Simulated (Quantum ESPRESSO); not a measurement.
# Angle-resolved view of monolayer ScCl, part 12 of 12

Aim: the bands that angle-resolved photoemission would see on monolayer ScCl, and the vacuum level.

Quantum ESPRESSO 7.5; DFT, PBEsol, plane waves, ultrasoft GBRV pseudopotentials, scalar-relativistic.

So far. Step 6 (Projected DOS and spectra): At the Fermi level the DOS is 9.15 states/eV a cell, and on the broadened curves Sc 3d holds 79 % of the total there. Step 13 (Constant-energy maps): In the map at -0.30 eV the intensity peaks 1.09 Å⁻¹ from the map's centre (the map runs past the first zone), and 68 % of the points pass 30 % of that peak; the grid step of 0.16 Å⁻¹ is coarse against sharp contours.

## 16. Projected DOS and spectra

Level of this step: DFT, PBEsol, plane waves, ultrasoft GBRV pseudopotentials, scalar-relativistic; changed: ecutwfc = 30, mixing_beta = 0.2, mixing_mode = "TF" (Quantum ESPRESSO).

projwfc.x splits the states by atom and shell, which the spectra need, since each shell has its own cross section.

Input file projwfc.in:

```
&projwfc
  prefix = 'pes'
  outdir = './tmp'
  filpdos = 'pes'
  ngauss = 0
  degauss = 0.00882
  DeltaE = 0.05
  Emin = -29.23
  Emax = 12.77
/
```

Started as:

```sh
$ OMP_NUM_THREADS=1 mpirun -n 4 projwfc.x -in projwfc.in > projwfc.out
```

Output:

```text
[banner, memory and clock lines left out]
Program PROJWFC v.7.5 starts

          URL

     ./tmp/pes.save/

     IMPORTANT: XC functional enforced from input :
     Exchange-correlation= PBESOL
                           (   1   4  10   8   0   0   0)
     Any further DFT definition will be discarded
     Please, verify this is what you really want

     negative rho (up, down):  3.631E-02 0.000E+00

     Gaussian broadening (read from input): ngauss,degauss=   0    0.008820

     Calling projwave ....
     one sub-group per band group will be used

     linear algebra parallelized on   4 procs

  Problem Sizes
  natomwfc =           34
  nx       =           17
  nbnd     =           26
  nkstot   =           19
  npwx     =          993
  nkb      =           72

     Atomic states used for projection
     (read from pseudopotential files):

     state #   1: atom   1 (Cl ), wfc  1 (l=0 m= 1)
     state #   2: atom   1 (Cl ), wfc  2 (l=1 m= 1)
     state #   3: atom   1 (Cl ), wfc  2 (l=1 m= 2)
     state #   4: atom   1 (Cl ), wfc  2 (l=1 m= 3)
     state #   5: atom   2 (Sc ), wfc  1 (l=0 m= 1)
     state #   6: atom   2 (Sc ), wfc  2 (l=1 m= 1)
     state #   7: atom   2 (Sc ), wfc  2 (l=1 m= 2)
     state #   8: atom   2 (Sc ), wfc  2 (l=1 m= 3)
     state #   9: atom   2 (Sc ), wfc  3 (l=0 m= 1)
     state #  10: atom   2 (Sc ), wfc  4 (l=2 m= 1)
     state #  11: atom   2 (Sc ), wfc  4 (l=2 m= 2)
     state #  12: atom   2 (Sc ), wfc  4 (l=2 m= 3)
     state #  13: atom   2 (Sc ), wfc  4 (l=2 m= 4)
     state #  14: atom   2 (Sc ), wfc  4 (l=2 m= 5)
     state #  15: atom   2 (Sc ), wfc  5 (l=1 m= 1)
     state #  16: atom   2 (Sc ), wfc  5 (l=1 m= 2)
     state #  17: atom   2 (Sc ), wfc  5 (l=1 m= 3)
     state #  18: atom   3 (Sc ), wfc  1 (l=0 m= 1)
     state #  19: atom   3 (Sc ), wfc  2 (l=1 m= 1)
     state #  20: atom   3 (Sc ), wfc  2 (l=1 m= 2)
     state #  21: atom   3 (Sc ), wfc  2 (l=1 m= 3)
     state #  22: atom   3 (Sc ), wfc  3 (l=0 m= 1)
     state #  23: atom   3 (Sc ), wfc  4 (l=2 m= 1)
     state #  24: atom   3 (Sc ), wfc  4 (l=2 m= 2)
     state #  25: atom   3 (Sc ), wfc  4 (l=2 m= 3)
     state #  26: atom   3 (Sc ), wfc  4 (l=2 m= 4)
     state #  27: atom   3 (Sc ), wfc  4 (l=2 m= 5)
     state #  28: atom   3 (Sc ), wfc  5 (l=1 m= 1)
     state #  29: atom   3 (Sc ), wfc  5 (l=1 m= 2)
     state #  30: atom   3 (Sc ), wfc  5 (l=1 m= 3)
     state #  31: atom   4 (Cl ), wfc  1 (l=0 m= 1)
     state #  32: atom   4 (Cl ), wfc  2 (l=1 m= 1)
     state #  33: atom   4 (Cl ), wfc  2 (l=1 m= 2)
     state #  34: atom   4 (Cl ), wfc  2 (l=1 m= 3)

 k =   0.0000000000  0.0000000000  0.0000000000
==== e(   1) =   -48.56102 eV ====
     psi = 0.471*[#   5]+0.471*[#  18]+0.015*[#   9]+0.015*[#  22]+0.013*[#  15]
          +0.013*[#  28]+0.001*[#   2]+0.001*[#  32]
    |psi|^2 = 1.000
==== e(   2) =   -48.52242 eV ====
     psi = 0.465*[#   5]+0.465*[#  18]+0.027*[#  15]+0.027*[#  28]+0.004*[#  10]
          +0.004*[#  23]+0.003*[#   2]+0.003*[#  32]+0.002*[#   9]+0.002*[#  22]

    |psi|^2 = 1.000
==== e(   3) =   -27.41359 eV ====
     psi = 0.488*[#   6]+0.488*[#  19]+0.008*[#  15]+0.008*[#  28]+0.002*[#   1]
          +0.002*[#  31]+0.001*[#   2]+0.001*[#  32]
    |psi|^2 = 1.000
==== e(   4) =   -27.19682 eV ====
     psi = 0.492*[#   6]+0.492*[#  19]+0.005*[#   9]+0.005*[#  22]+0.002*[#   1]
          +0.002*[#  31]
    |psi|^2 = 1.000
==== e(   5) =   -27.19210 eV ====
     psi = 0.247*[#   7]+0.247*[#   8]+0.247*[#  20]+0.247*[#  21]+0.003*[#  16]
          +0.003*[#  17]+0.003*[#  29]+0.003*[#  30]
    |psi|^2 = 1.000
==== e(   6) =   -27.19210 eV ====
     psi = 0.247*[#   7]+0.247*[#   8]+0.247*[#  20]+0.247*[#  21]+0.003*[#  16]
          +0.003*[#  17]+0.003*[#  29]+0.003*[#  30]
    |psi|^2 = 1.000
==== e(   7) =   -27.15210 eV ====
     psi = 0.246*[#   7]+0.246*[#   8]+0.246*[#  20]+0.246*[#  21]+0.003*[#  16]
          +0.003*[#  17]+0.003*[#  29]+0.003*[#  30]
    |psi|^2 = 1.000
==== e(   8) =   -27.15210 eV ====
     psi = 0.246*[#   7]+0.246*[#   8]+0.246*[#  20]+0.246*[#  21]+0.003*[#  16]
          +0.003*[#  17]+0.003*[#  29]+0.003*[#  30]
    |psi|^2 = 1.000
==== e(   9) =   -16.20859 eV ====
     psi = 0.359*[#   1]+0.359*[#  31]+0.092*[#   9]+0.092*[#  22]+0.042*[#  15]
          +0.042*[#  28]+0.004*[#   6]+0.004*[#  19]+0.002*[#   5]+0.002*[#  18]
          +0.001*[#   2]+0.001*[#  32]
    |psi|^2 = 1.000
==== e(  10) =   -16.19045 eV ====
     psi = 0.340*[#   1]+0.340*[#  31]+0.112*[#  15]+0.112*[#  28]+0.039*[#   9]
          +0.039*[#  22]+0.005*[#   6]+0.005*[#  19]+0.004*[#   5]+0.004*[#  18]

    |psi|^2 = 1.000
==== e(  11) =    -5.26101 eV ====
     psi = 0.324*[#   2]+0.324*[#  32]+0.075*[#   9]+0.075*[#  22]+0.056*[#  15]
          +0.056*[#  28]+0.022*[#  10]+0.022*[#  23]+0.013*[#   5]+0.013*[#  18]
          +0.008*[#   1]+0.008*[#  31]
    |psi|^2 = 0.996
==== e(  12) =    -4.94939 eV ====
     psi = 0.401*[#   2]+0.401*[#  32]+0.055*[#  10]+0.055*[#  23]+0.031*[#   9]
          +0.031*[#  22]+0.007*[#   1]+0.007*[#  31]+0.003*[#   5]+0.003*[#  18]
          +0.001*[#   6]+0.001*[#  19]
    |psi|^2 = 0.997
==== e(  13) =    -3.06413 eV ====
     psi = 0.218*[#   3]+0.218*[#   4]+0.218*[#  33]+0.218*[#  34]+0.019*[#  13]
          +0.019*[#  14]+0.019*[#  26]+0.019*[#  27]+0.011*[#  11]+0.011*[#  12]
          +0.011*[#  24]+0.011*[#  25]
    |psi|^2 = 0.996
==== e(  14) =    -3.06413 eV ====
     psi = 0.218*[#   3]+0.218*[#   4]+0.218*[#  33]+0.218*[#  34]+0.019*[#  13]
          +0.019*[#  14]+0.019*[#  26]+0.019*[#  27]+0.011*[#  11]+0.011*[#  12]
          +0.011*[#  24]+0.011*[#  25]
    |psi|^2 = 0.996
==== e(  15) =    -3.03337 eV ====
     psi = 0.222*[#   3]+0.222*[#   4]+0.222*[#  33]+0.222*[#  34]+0.019*[#  13]
          +0.019*[#  14]+0.019*[#  26]+0.019*[#  27]+0.008*[#  11]+0.008*[#  12]
          +0.008*[#  24]+0.008*[#  25]+0.001*[#  16]+0.001*[#  17]+0.001*[#  29]
          +0.001*[#  30]
    |psi|^2 = 0.996
==== e(  16) =    -3.03337 eV ====
     psi = 0.222*[#   3]+0.222*[#   4]+0.222*[#  33]+0.222*[#  34]+0.019*[#  13]
          +0.019*[#  14]+0.019*[#  26]+0.019*[#  27]+0.008*[#  11]+0.008*[#  12]
          +0.008*[#  24]+0.008*[#  25]+0.001*[#  16]+0.001*[#  17]+0.001*[#  29]
          +0.001*[#  30]
    |psi|^2 = 0.996
[...]
+0.103*[#  28]+0.013*[#   5]+0.013*[#  18]+0.010*[#   1]+0.010*[#  31]
          +0.006*[#   6]+0.006*[#  19]+0.001*[#  10]+0.001*[#  23]
[...]
+0.024*[#  22]+0.011*[#  15]+0.011*[#  28]+0.008*[#   1]+0.008*[#  31]
          +0.003*[#   5]+0.003*[#  18]
[...]
+0.004*[#  30]
[...]
k =   0.0000000000  0.0962250450  0.0000000000
[...]
+0.001*[#  16]+0.001*[#  17]+0.001*[#  29]+0.001*[#  30]
[...]
+0.002*[#  31]+0.001*[#   2]+0.001*[#  32]
[...]
+0.003*[#  17]+0.003*[#  29]+0.003*[#  30]
[...]
+0.002*[#  29]+0.002*[#  30]
[...]
+0.002*[#   9]+0.002*[#  22]
[...]
+0.003*[#  17]+0.003*[#  29]+0.003*[#  30]
[...]
+0.004*[#   6]+0.004*[#  19]+0.002*[#   5]+0.002*[#  18]
[...]
+0.003*[#  16]+0.003*[#  17]+0.003*[#  29]+0.003*[#  30]
[...]
+0.004*[#  30]
[...]
+0.001*[#  19]
[...]
+0.005*[#  28]+0.004*[#   1]+0.004*[#  31]
[...]
+0.002*[#  30]
[...]
+0.002*[#  30]
[...]
+0.004*[#  11]+0.004*[#  12]+0.004*[#  24]+0.004*[#  25]
[...]
+0.002*[#   4]+0.002*[#  33]+0.002*[#  34]
[...]
+0.006*[#  33]+0.006*[#  34]+0.005*[#  10]+0.005*[#  23]
[...]
+0.005*[#  33]+0.005*[#  34]
[...]
+0.002*[#  30]
[...]
+0.001*[#   9]+0.001*[#  22]
[...]
+0.008*[#  33]+0.008*[#  34]
[...]
+0.002*[#  32]
[...]
k =   0.0000000000  0.1924500899  0.0000000000
[...]
+0.019*[#  30]+0.009*[#  15]+0.009*[#  28]
[...]
+0.002*[#  10]+0.002*[#  23]+0.002*[#   2]+0.002*[#  32]
[...]
+0.001*[#  15]+0.001*[#  28]+0.001*[#   2]+0.001*[#  32]
[...]
+0.021*[#  19]+0.004*[#   9]+0.004*[#  22]
[...]
+0.003*[#  17]+0.003*[#  29]+0.003*[#  30]
[...]
+0.001*[#   9]+0.001*[#  22]
[...]
+0.003*[#  17]+0.003*[#  29]+0.003*[#  30]
[...]
+0.002*[#  18]+0.002*[#  24]+0.002*[#  25]
[...]
+0.002*[#  34]
[...]
+0.001*[#  16]+0.001*[#  17]+0.001*[#  29]+0.001*[#  30]
[...]
+0.003*[#  30]
[...]
+0.003*[#  30]
[...]
+0.006*[#   6]+0.006*[#  19]+0.004*[#   1]+0.004*[#  31]
[...]
+0.002*[#  34]
[...]
k =   0.0000000000  0.2886751349  0.0000000000
[...]
+0.001*[#  15]+0.001*[#  28]+0.001*[#  31]+0.001*[#  32]
[...]
+0.010*[#   2]+0.010*[#  32]+0.002*[#   9]+0.002*[#  22]
[...]
k =   0.0000000000  0.3849001799  0.0000000000
[...]
+0.001*[#  16]+0.001*[#  17]+0.001*[#  29]+0.001*[#  30]
[...]
+0.002*[#  29]+0.002*[#  30]+0.001*[#  15]+0.001*[#  28]
[...]
+0.006*[#   3]+0.006*[#   4]+0.006*[#  33]+0.006*[#  34]
[...]
+0.003*[#   1]+0.003*[#  31]+0.001*[#  15]+0.001*[#  28]
[...]
k =   0.0000000000  0.4811252249  0.0000000000
[...]
k =   0.0000000000 -0.5773502698  0.0000000000
[...]
k =   0.0833333333  0.1443375673  0.0000000000
[...]
k =   0.0833333333  0.2405626123  0.0000000000
[...]
k =   0.0833333333  0.3367876573  0.0000000000
[...]
k =   0.0833333333  0.4330127022  0.0000000000
[...]
+0.113*[#  21]+0.001*[#   1]+0.001*[#  31]
[...]
+0.046*[#  21]+0.003*[#  15]+0.003*[#  28]
[...]
+0.002*[#   8]+0.002*[#  20]+0.002*[#  21]
[...]
+0.002*[#   9]+0.002*[#  22]+0.001*[#   1]+0.001*[#  31]
[...]
+0.001*[#  17]+0.001*[#  28]+0.001*[#  29]+0.001*[#  30]
[...]
+0.001*[#  22]
[...]
k =   0.0833333333  0.5292377472  0.0000000000
[...]
+0.002*[#   2]+0.002*[#  32]+0.002*[#   1]+0.002*[#  31]
[...]
+0.052*[#  21]+0.003*[#  15]+0.003*[#  28]
[...]
+0.002*[#  20]+0.002*[#  21]
[...]
+0.002*[#  20]+0.002*[#  21]
[...]
+0.001*[#  19]
[...]
+0.005*[#  29]+0.005*[#  30]+0.001*[#   6]+0.001*[#  19]
[...]
+0.002*[#   7]+0.002*[#   8]+0.002*[#  20]+0.002*[#  21]
[...]
+0.002*[#  23]
[...]
+0.002*[#  18]
[...]
+0.001*[#   8]+0.001*[#  20]+0.001*[#  21]
[...]
+0.001*[#  23]+0.001*[#  28]+0.001*[#   2]+0.001*[#  32]
[...]
+0.002*[#   1]+0.002*[#  31]
[...]
+0.001*[#  28]
[...]
+0.001*[#  16]+0.001*[#  17]+0.001*[#  29]+0.001*[#  30]
[...]
k =   0.1666666667  0.2886751346  0.0000000000
[...]
+0.001*[#  31]+0.001*[#  32]+0.001*[#  15]+0.001*[#  28]
[...]
+0.001*[#   2]+0.001*[#  32]
[...]
+0.001*[#  29]+0.001*[#  30]
[...]
+0.001*[#  21]
[...]
+0.001*[#  21]
[...]
+0.007*[#  28]+0.002*[#   5]+0.002*[#  18]
[...]
==== e(  12) =    -4.71892 eV ====
     psi = 0.174*[#   3]+0.174*[#   4]+0.174*[#  33]+0.174*[#  34]+0.062*[#   2]
[...]
+0.004*[#  31]
    |psi|^2 = 0.996
==== e(  13) =    -4.58648 eV ====
     psi = 0.382*[#   2]+0.382*[#  32]+0.023*[#   9]+0.023*[#  22]+0.017*[#  16]
[...]
+0.001*[#   8]+0.001*[#  20]+0.001*[#  21]
    |psi|^2 = 0.997
==== e(  14) =    -4.43057 eV ====
     psi = 0.362*[#   2]+0.362*[#  32]+0.028*[#   3]+0.028*[#   4]+0.028*[#  33]
[...]
+0.002*[#  27]+0.001*[#   6]+0.001*[#  19]
    |psi|^2 = 0.998
==== e(  15) =    -3.61790 eV ====
     psi = 0.216*[#   3]+0.216*[#   4]+0.216*[#  33]+0.216*[#  34]+0.021*[#  11]
[...]
|psi|^2 = 0.997
==== e(  16) =    -3.57737 eV ====
     psi = 0.219*[#   3]+0.219*[#   4]+0.219*[#  33]+0.219*[#  34]+0.016*[#  11]
[...]
+0.002*[#   2]+0.002*[#  32]
    |psi|^2 = 0.996
==== e(  17) =    -0.52917 eV ====
     psi = 0.097*[#  15]+0.097*[#  28]+0.068*[#   9]+0.068*[#  22]+0.058*[#  16]
[...]
+0.004*[#   6]+0.004*[#  19]+0.003*[#  13]+0.003*[#  14]+0.003*[#  26]
          +0.003*[#  27]+0.002*[#   1]+0.002*[#  31]+0.001*[#   7]+0.001*[#   8]
          +0.001*[#  20]+0.001*[#  21]
    |psi|^2 = 0.993
==== e(  18) =     0.75778 eV ====
     psi = 0.257*[#  10]+0.257*[#  23]+0.071*[#  13]+0.071*[#  14]+0.071*[#  26]
          +0.071*[#  27]+0.021*[#  16]+0.021*[#  17]+0.021*[#  29]+0.021*[#  30]
          +0.015*[#  11]+0.015*[#  12]+0.015*[#  24]+0.015*[#  25]+0.008*[#   2]
          +0.008*[#  32]+0.004*[#   9]+0.004*[#  22]+0.004*[#   3]+0.004*[#   4]
          +0.004*[#  33]+0.004*[#  34]
    |psi|^2 = 0.990
==== e(  19) =     1.21266 eV ====
     psi = 0.160*[#  13]+0.160*[#  14]+0.160*[#  26]+0.160*[#  27]+0.067*[#  11]
          +0.067*[#  12]+0.067*[#  24]+0.067*[#  25]+0.007*[#  16]+0.007*[#  17]
          +0.007*[#  29]+0.007*[#  30]+0.006*[#   3]+0.006*[#   4]+0.006*[#  33]
          +0.006*[#  34]+0.004*[#  15]+0.004*[#  28]+0.004*[#   9]+0.004*[#  22]

    |psi|^2 = 0.980
==== e(  20) =     2.62767 eV ==
```

It took 1.4 s on 4 MPI ranks of Intel Xeon 6975P-C (Granite Rapids), shared host.

The run finished with changed settings (ecutwfc = 30, mixing_beta = 0.2 and mixing_mode = "TF"); it serves as a test.

The two runs compared:

```tsv
quantity	this run	sound run	difference
share of occupied states in no projected shell (of the occupied states in the window)	0.0025	0.0026	-1.0e-4
DOS at the Fermi level (states/eV/cell)	9.158	9.1474	0.0106
```

## 17. Summary of results

```yaml
work_function: 4.49 eV
sc_3d_centre_of_the_filled_part_above_minus_10_ev_from_the_plotted_curve_layer_3: -1.92 eV
```

In words: The Fermi level of monolayer ScCl lies 4.49 eV below the vacuum. At 21.2 eV the valence spectrum has its highest listed peaks within 10.8 eV at 0.1 eV (Sc 3d), 4.4 eV (Cl 3p), 5.0 eV (Cl 3p) and 6.1 eV (Cl 3p). At 1486.7 eV the valence spectrum has its highest listed peaks within 13 eV at 4.4 eV (Cl 3p), 5.0 eV (Cl 3p) and 6.0 eV (Cl 3p), and the deeper Sc 3p line at 28.0 eV is higher still (without the spin–orbit splitting that a measurement shows). The shell named is the one with most of the intensity, cross sections included, not always the one with most states there. In the main run, from 1486.7 eV towards hard X-rays the Cl 3s share grows by 26 points, as its cross section falls more slowly with photon energy than those of the shells it gains on. Small or evenly spaced maxima in the DOS and spectra can be ripples of the k-mesh.

[Logs are printed without paths, hosts, clocks, repeated set-up lines and the standing remarks that a program may print on its own settings, such as how far it seeks lower states.]

[Hosts, paths, dates, database ids (printed as entryN), source tags and the programs' standing remarks are cut or masked in the printed files.]

[Maps of the electrostatic potential energy from the unnamed code leave out the sawtooth potential of an applied field or a dipole correction, so their vacuum need not be flat; work functions include it.]
